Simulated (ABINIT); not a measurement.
Two runs on BaS (Fm-3m).

Symmetry: Fm-3m, No. 225, cubic system. Conventional cell: a = 6.387 Å, b = 6.387 Å, c = 6.387 Å, α = 90.00°, β = 90.00°, γ = 90.00°. Nearest to Ba lie 6 S at 3.19 Å. S has 6 Ba at 3.19 Å nearest. Farther neighbours and most contacts between anions are not listed.

```cif
data_structure
_symmetry_space_group_name_H-M 'P 1'
_symmetry_Int_Tables_number 1
_cell_length_a 4.5166
_cell_length_b 4.5166
_cell_length_c 4.5166
_cell_angle_alpha 60.000
_cell_angle_beta 60.000
_cell_angle_gamma 60.000
_cell_volume 65.15
loop_
_atom_site_label
_atom_site_type_symbol
_atom_site_fract_x
_atom_site_fract_y
_atom_site_fract_z
_atom_site_occupancy
Ba1 Ba 0.00000 0.00000 0.00000 1
S2 S 0.50000 0.50000 0.50000 1
```

The cell and positions come from the Crystallography Open Database and are kept as given unless a step says otherwise. Spin-orbit coupling is left out unless a run names it.

The first (ABINIT, G0W0 on PBE, norm-conserving files, 4×4×4 mesh, 558 bands, screening to 304.8 eV, Godby-Needs plasmon pole) moved the gap on the mesh from 2.15 eV to 3.62 eV.

Q: What gap does the second give (ABINIT, G0W0 on PBE, norm-conserving files, 4×4×4 mesh, 558 bands, screening to 304.8 eV, von der Linden-Horsch plasmon pole)?

3.66 eV, that is +0.05 eV from the first. These two treatments agree here; that need not hold for other pole counts or grids.

In the G0W0 run levels were corrected at 2 k points alone, so a gap called «on the mesh» is the least over those, and an edge elsewhere would be missed.

The many-body steps are scalar-relativistic: spin-orbit coupling is not in them.

Measured cost of this study's runs, whether or not they are used above (ABINIT, PBE, BaS, 2 atoms, k-mesh 4×4×4, cutoff 20 Ha), all on 4 MPI ranks of Intel Xeon 6975P-C (Granite Rapids), shared host:

| run | bands | screening cutoff | frequencies | runs | wall time |
| --- | --- | --- | --- | --- | --- |
| states at fixed density | 566 | – | – | 1 | 9.1 s |
| screening | 558 | 11.2 Ha | plasmon pole | 1 | 3 min |
| G0W0 self-energy | 558 | 11.2 Ha | plasmon pole | 2 | 1.9 to 9.1 min each |

Each time is that of one step. Some steps read the files of earlier runs, which need not all be listed here.

[Paths, hosts, dates, memory and timing lines, banners, echoed tables and standing remarks are left out of the program output.]

[Logs are printed without paths, hosts, clocks, repeated set-up lines and the standing remarks that a program may print on its own settings, such as how far it seeks lower states.]

[Runs of the session that timed out or met a known fault of the program may be left out.]

[Hosts, paths, dates, database ids (printed as entryN), source tags and the programs' standing remarks are cut or masked in the printed files.]

[G0W0 gaps are taken among the corrected bands and points alone; a level outside them can change the order at an edge.]

[Where the unnamed code stands beside ABINIT at settings called matched, ABINIT's density can come from a denser mesh and the files from another edition; pairs whose starting gaps differed by over 0.03 eV were left out, so agreement reads better than it is.]
